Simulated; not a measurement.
Records of electronic-structure calculations.

## MoPt: spectral function in the small cell's zone

The structure is orthorhombic, space group Pmma (No. 51). The conventional cell has a = 4.477 Å, b = 2.734 Å, c = 4.958 Å, α = 90.00°, β = 90.00°, γ = 90.00°. Nearest to Pt lie 4 Pt at 2.73 to 2.76 Å and 8 Mo at 2.76 to 2.84 Å. Mo has 4 Mo at 2.73 to 2.75 Å and 8 Pt at 2.76 to 2.84 Å nearest. Farther neighbours are not listed.

```yaml
method: DFT, LDA, plane-wave PAW, default files, scalar-relativistic
program: unnamed code
settings: cutoff 420 eV, 8×12×8 k-mesh, Fermi-Dirac occupations, smearing width 0.05 eV, photon energies (21.2, 60, 1486.7, 8047.8, 9251.7) eV, gaussian fwhm 0.6 eV, lorentzian fwhm at zero 0.2 eV, lorentzian slope 0.05 eV per eV, sample temperature 300 K, light unpolarised, analyser angle 60 deg from the beam (unpolarised) or the polarisation (linear), emission gaussian fwhm 0.2 eV, DOS k mesh 12×18×10, DOS method tetrahedron, spectral half width 0.1 eV, supercell matrix ([0, 0, 1], [1, 0, 0], [1, 2, 0]), paw
cost: 1 run, 20 s in all on 4 threads of Intel Xeon Platinum 8375C at 2.90GHz (Ice Lake), shared host (the runs of this entry)
notes: Spin–orbit coupling is left out, which matters for the heavy atoms here.
least_gap_of_the_main_run_on_its_meshes_and_path: under 0.05 eV or none
weight_of_the_stored_levels_near_the_edges_6_ev_each_way_at_most_held_by_levels_of_under_half_a_state: 21 %, in 5.9 levels a point
strongest_listed_peak_within_13_ev_of_the_zero_at_1486p7_ev: 3.4 eV binding, mostly Pt 5d
strongest_listed_peak_within_13_ev_of_the_zero_at_21p2_ev: 3.3 eV binding, mostly Pt 5d
pt_5d_centre_of_the_filled_part: -4.17 eV (8.7 states an atom)
```

In MoPt, 44 % of the unfolded weight of the stored levels near the edges (6 eV each way at most) lies in levels of weight 0.8 or more, which follow one band of the small cell, and 21 % in levels under 0.5; close or degenerate levels can share a band's weight without a visible splitting, and the cell has no clear gap on its mesh. At 21.2 eV the valence spectrum has its highest listed peaks within 10.4 eV at 1.4 eV (Mo 4d), 3.3 eV (Pt 5d) and 5.2 eV (Pt 5d).

[Logs are printed without paths, hosts, clocks, repeated set-up lines and the standing remarks that a program may print on its own settings, such as how far it seeks lower states.]

[Hosts, paths, dates, database ids (printed as entryN), source tags and the programs' standing remarks are cut or masked in the printed files.]

[Maps of the electrostatic potential energy from the program leave out the sawtooth potential of an applied field or a dipole correction, so their vacuum need not be flat; work functions include it.]
